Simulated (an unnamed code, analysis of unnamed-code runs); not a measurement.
# monolayer As2Se3 with As_Se (site 1)

Question: what does As_Se (site 1) cost in monolayer As2Se3, which spin state does it take, and where do its states lie against the vacuum level? Model: a cell of 30 host atoms with 1 Se taken out and 1 As put in, with vacuum above and below.

Program: the unnamed code. Level of theory: plane-wave PAW DFT, PBE; supercells relaxed in a periodic cell with vacuum, the primitive cell and the final single points with the Coulomb interaction cut along the normal. Results are calculated unless marked as measured.

### 1. Set-up

The cell holds 30 atoms: 13 As and 17 Se. Its edges and angles: a = 13.641 Å, b = 12.060 Å, c = 33.000 Å, α = 90.0°, β = 90.0°, γ = 90.0°. It derives from As2Se3 (As2Se3 monolayer (from P2_1/c)), repeated 3×1×1. Vacuum lies along c. Nearest the centre at fractional (0.450, 0.422, 0.456): As18 at 0.00 Å, As12 at 2.41 Å, As14 at 2.46 Å, As24 at 3.50 Å, Se20 at 3.53 Å, Se10 at 3.74 Å, Se6 at 3.75 Å, Se16 at 3.75 Å.

Structure file:

```xyz
30
Lattice="13.6413 0.0562 0.0000 -0.0483 12.0601 0.0000 0.0000 0.0000 33.0000" Properties=species:S:1:pos:R:3
As    0.0123    0.0080   15.8356
As    2.2617    6.0474   17.1644
As    2.2480    9.4275   17.1632
As   -0.0014    3.3880   15.8368
Se    1.5567   10.3704   15.0554
Se    3.8544    4.3497   17.9446
Se    3.8270   11.1380   17.9432
Se    1.5777    5.0986   15.0568
Se    1.4250    1.7034   16.9166
Se    3.6744    7.7428   16.0834
As    4.5594    0.0267   15.8356
As    6.8088    6.0662   17.1644
As    6.7951    9.4462   17.1632
As    4.5457    3.4068   15.8368
Se    6.1038   10.3892   15.0554
Se    8.4015    4.3685   17.9446
Se    8.3741   11.1568   17.9432
As    6.1247    5.1174   15.0568
Se    5.9721    1.7222   16.9166
Se    8.2214    7.7616   16.0834
As    9.1065    0.0455   15.8356
As   11.3559    6.0849   17.1644
As   11.3422    9.4650   17.1632
As    9.0928    3.4255   15.8368
Se   10.6509   10.4079   15.0554
Se   12.9486    4.3872   17.9446
Se   12.9212   11.1755   17.9432
Se   10.6718    5.1361   15.0568
Se   10.5192    1.7409   16.9166
Se   12.7685    7.7803   16.0834
```

The cell's shortest repeat is 12.1 Å.

### 2. The perfect sheet

One layer is cut from the bulk crystal and relaxed, atoms and in-plane cell, with the Coulomb interaction cut along the normal so that the layer doesn't feel its images.

The input, cell/input.yaml:

```yaml
crystal:
  lattice:
    - [4.490684, 0.0, 0.0]
    - [-0.097444, 12.053628, 0.0]
    - [0.0, 0.0, 27.120959]
  atoms:
    - { symbol: As, position: [0.0, 0.0, 0.4798683] }
    - { symbol: As, position: [0.5, 0.5, 0.5201317] }
    - { symbol: As, position: [0.5069415, 0.7784357, 0.5275097] }
    - { symbol: As, position: [0.0069415, 0.2784357, 0.4724903] }
    - { symbol: Se, position: [0.3510323, 0.8624726, 0.4518878] }
    - { symbol: Se, position: [0.8510323, 0.3624727, 0.5481122] }
    - { symbol: Se, position: [0.8531497, 0.9191958, 0.5575378] }
    - { symbol: Se, position: [0.3531497, 0.4191958, 0.4424622] }
    - { symbol: Se, position: [0.312089, 0.1438026, 0.5166762] }
    - { symbol: Se, position: [0.812089, 0.6438026, 0.4833238] }
  periodic: [true, true, false]
basis:
  ecutwfc: 420
  xc_grid: 2
hamiltonian:
  xc: pbe
  pseudopotentials: { kind: paw, paw: { folder: soft_1 } }
kpoints:
  mp_grid: { grid: [7, 3, 1] }
scf:
  occupations: { method: fermi_dirac, width: 0.02 }
  max_iter: 100
relax:
  f_tol: 0.005
  max_steps: 60
  cell: {}
output:
  forces: true
checkpoint:
  write: "../cell.run"
  compress: false
  write_wavefunctions: false
  write_every: 100000
```

On the command line:

```bash
> dft run input.yaml --threads 32 --pin off --max-ram 84787MiB --backend cuda --events-out ev --progress --plain --runs-dir out --max-vram 78GiB
```

Numbers of over 12 decimals in the logs are rounded to 6 here.

What it wrote:

```text
Warning: crystal.periodic: the lattice vector that does not repeat stood 0.000° off the slab's normal, 27.121 Å along it as the deck builds it. The run solves the slab on a vector along the normal, 30 [...]
Warning: the atoms were moved onto the symmetric positions of the space group found under crystal.symmetry.tolerance 1.0e-5 (fractional; no operation is sought that the atoms, as they stand in a round [...]
[...]
SCF 1 converged in 9 iterations: F = -52240.179599 eV  dr2 = 9.41e-8
[...]
relax step   2: F+E_penalty+E_count = -52240.21263767 eV  Δ(F+E_penalty+E_count) = -3.304e-2 eV  max|allowed force component| = 1.152e-1 eV/Å  Δτ_max = 0.1100 Å  P = +0.045 N/m  Ω = 1634.952 Å³  energ [...]
[...]
SCF 7 converged in 7 iterations: F = -52240.222809 eV  dr2 = 3.16e-10
[...]
relax step   8: F+E_penalty+E_count = -52240.22285133 eV  Δ(F+E_penalty+E_count) = -4.279e-5 eV  max|allowed force component| = 4.134e-3 eV/Å  Δτ_max = 0.0057 Å  P = +0.003 N/m  Ω = 1647.476 Å³  energ [...]
[...]
SCF converged after 9 iterations
[...]
--- Relaxed structure (8 steps of the walk, 8 accepted, 1 SCFs on fresh bases) ---
[...]
```

Run time: 8.7 s. Hardware: 1 × NVIDIA GB200 with 32 threads of Arm Neoverse V2, shared host; peak memory 1.5 GiB; 65 s of CPU time.

The in-plane vectors went from 4.491 and 12.054 Å, as in the bulk, to 4.547 and 12.060 Å; the layer is 2.89 Å thick between its outer atoms.

### 3. Does the sheet stay flat and symmetric?

The defect-free supercell is relaxed from atoms displaced by 0.08 Å at random. A buckling or a charge-density wave of the sheet itself would otherwise be counted to the defect.

The input, pristine.relax/input.yaml:

```yaml
crystal:
  lattice:
    - [13.6412678433, 0.0562487824, 0.0]
    - [-0.0483413964, 12.0600951732, 0.0]
    - [0.0, 0.0, 15.0]
  atoms:
    - { symbol: As, position: [0.0009040614, 0.0006583133, 0.4557096396] }
    - { symbol: As, position: [0.1675707281, 0.5006583133, 0.5442903604] }
    - { symbol: As, position: [0.1675601716, 0.7809257359, 0.5442146722] }
    - { symbol: As, position: [0.0008935049, 0.2809257359, 0.4557853278] }
[... 20 atom lines left out ...]
    - { symbol: Se, position: [0.7838308026, 0.8593482131, 0.4036952661] }
    - { symbol: Se, position: [0.9504974692, 0.3593482131, 0.5963047339] }
    - { symbol: Se, position: [0.9504828288, 0.9222198996, 0.5962116653] }
    - { symbol: Se, position: [0.7838161621, 0.4222198996, 0.4037883347] }
    - { symbol: Se, position: [0.7716263024, 0.1407545881, 0.527773286] }
    - { symbol: Se, position: [0.938292969, 0.6407545881, 0.472226714] }
basis:
  ecutwfc: 420
  xc_grid: 2
hamiltonian:
  xc: pbe
  pseudopotentials: { kind: paw, paw: { folder: soft_1 } }
kpoints:
  mp_grid: { grid: [1, 1, 1] }
scf:
  occupations: { method: fermi_dirac, width: 0.01 }
  max_iter: 100
output:
  forces: true
relax:
  f_tol: 0.015
  max_steps: 100
  random_displacement: { amplitude: 0.08, seed: 8542 }
```

What it wrote:

```text
[...]
Crystal: 30 atoms, lattice volume = 2467.766 Å³
Basis set: ecut = 420 eV, 48275 PW (Γ), exchange–correlation on 192×162×216 points (8 copies of the dense FFT grid, shifted against one another)
Bands: 281, of which v1, the nominal top of the filled ones, is band 234 counted from 1 (233 counted from 0)
[...]
k-points: 1
[...]
SCF iter   2: F=—  HF=-156720.468032 eV  |F-HF|=—  |Δ(HF+E_count)|=   1.27e-1  Δρ=2.70e-3  dr2=1.95e-1  ethr=1.68e-4  ⟨swp⟩=4.0  Hψ=328  notcnv=0  defer=38
[...]
SCF iter   7: F=-156720.452466 eV  HF=-156720.452457 eV  |F-HF|=9.22e-6  |Δ(HF+E_count)|=   8.08e-6  Δρ=3.40e-5  dr2=2.01e-5  ethr=2.14e-8  ⟨swp⟩=3.0  Hψ=986  notcnv=0
[...]
SCF 5 converged in 8 iterations: F = -156720.753765 eV  dr2 = 6.10e-8
relax step   5: F+E_penalty+E_count = -156720.75376483 eV  Δ(F+E_penalty+E_count) = -3.976e-3 eV  max|allowed force component| = 7.285e-3 eV/Å  Δτ_max = 0.0286 Å  (8 SCF iters, accepted)
SCF converged after 8 iterations
[...]
--- Forces (eV/Å), atoms counted from 1 ---
[...]
--- Relaxed structure (5 steps of the walk, 5 accepted, 0 SCFs on fresh bases) ---
[...]
```

The job ended after 3.4 s (1 × NVIDIA GB200 with 32 threads; peak memory 1.3 GiB).

At the zone centre alone the symmetric supercell lies within 2 meV an atom of the primitive cell's dense mesh.

It ends 0.026 eV below the symmetric cell, so the symmetric sheet is kept as the host.

### 4. Band edges against the vacuum level

With the interaction cut along the normal, the potential far from the sheet is the zero of energy, so band edges and defect states of different cells share one scale, as long as a cell has no dipole along the normal.

The input, host/input.yaml:

```yaml
crystal:
  lattice:
    - [4.5470892811, 0.0187495941, 0.0]
    - [-0.0483413964, 12.0600951732, 0.0]
    - [0.0, 0.0, 33.0]
  atoms:
    - { symbol: As, position: [0.0027121842, 0.0006583133, 0.479868018] }
    - { symbol: As, position: [0.5027121842, 0.5006583133, 0.520131982] }
    - { symbol: As, position: [0.5026805147, 0.7809257359, 0.5200975783] }
    - { symbol: As, position: [0.0026805147, 0.2809257359, 0.4799024217] }
    - { symbol: Se, position: [0.3514924077, 0.8593482131, 0.456225121] }
    - { symbol: Se, position: [0.8514924077, 0.3593482131, 0.543774879] }
    - { symbol: Se, position: [0.8514484863, 0.9222198996, 0.5437325751] }
    - { symbol: Se, position: [0.3514484863, 0.4222198996, 0.4562674249] }
    - { symbol: Se, position: [0.3148789071, 0.1407545881, 0.5126242209] }
    - { symbol: Se, position: [0.8148789071, 0.6407545881, 0.4873757791] }
  periodic: [true, true, false]
basis:
  ecutwfc: 420
  xc_grid: 2
hamiltonian:
  xc: pbe
  pseudopotentials: { kind: paw, paw: { folder: soft_1 } }
kpoints:
  mp_grid: { grid: [3, 1, 1] }
  band_path: { path: [VBM, CBM], npoints: 1 }
scf:
  occupations: { method: fixed }
  max_iter: 100
output:
  forces: true
  eigenvalues: true
  write_potential: true
  volumetric_format: npy
```

What it wrote:

```text
[...]
Crystal: 10 atoms, lattice volume = 1809.695 Å³
Basis set: ecut = 420 eV, 35417 PW (Γ), exchange–correlation on 64×162×450 points (8 copies of the dense FFT grid, shifted against one another)
Bands: 94, of which v1, the nominal top of the filled ones, is band 78 counted from 1 (77 counted from 0)
[...]
k-points: 2 of 3 (time reversal used)
[...]
SCF iter   8: F=—  HF=-52240.242442 eV  |F-HF|=—  |Δ(HF+E_count)|=   3.29e-4  Δρ=6.96e-6  dr2=1.15e-6  ethr=7.41e-9  ⟨swp⟩=2.5  Hψ=249  notcnv=0  defer=28
SCF iter   9: F=-52240.242442 eV  HF=-52240.242442 eV  |F-HF|=5.17e-10  |Δ(HF+E_count)|=   2.08e-7  Δρ=1.88e-6  dr2=8.51e-8  ethr=6.41e-11  ⟨swp⟩=28.5  Hψ=2007  notcnv=0
SCF 1 converged in 9 iterations: F = -52240.242442 eV  dr2 = 8.51e-8
[...]
WARN: The output density's exchange-correlation potential varies sharply where the density is thin. Do not read a vacuum level from v_tot or v_xc, or from such a field of the output density. On a cell [...]
SCF converged after 9 iterations
Free energy (F): -52240.242442 eV
[...]
Fermi energy:    -5.602091 eV
[...]
--- Forces (eV/Å), atoms counted from 1 ---
[...]
--- Band table (eV) ---
[...]
```

Wall time 9.5 s (1 × NVIDIA GB200 with 32 threads); peak memory 2.1 GiB; 65 s of CPU time.

No search for the edges ended, so they are those of this mesh alone, and the true gap can be smaller. The valence top lies 5.60 eV and the conduction bottom 3.71 eV below the vacuum level: a gap of 1.89 eV.

(Part 1 of 2 ends here.)

[Logs are printed without paths, hosts, clocks, repeated set-up lines and the standing remarks that a program may print on its own settings, such as how far it seeks lower states.]

[Hosts, paths, dates, database ids (printed as entryN), source tags and the programs' standing remarks are cut or masked in the printed files.]

[Maps of the electrostatic potential energy from the unnamed code leave out the sawtooth potential of an applied field or a dipole correction, so their vacuum need not be flat.]
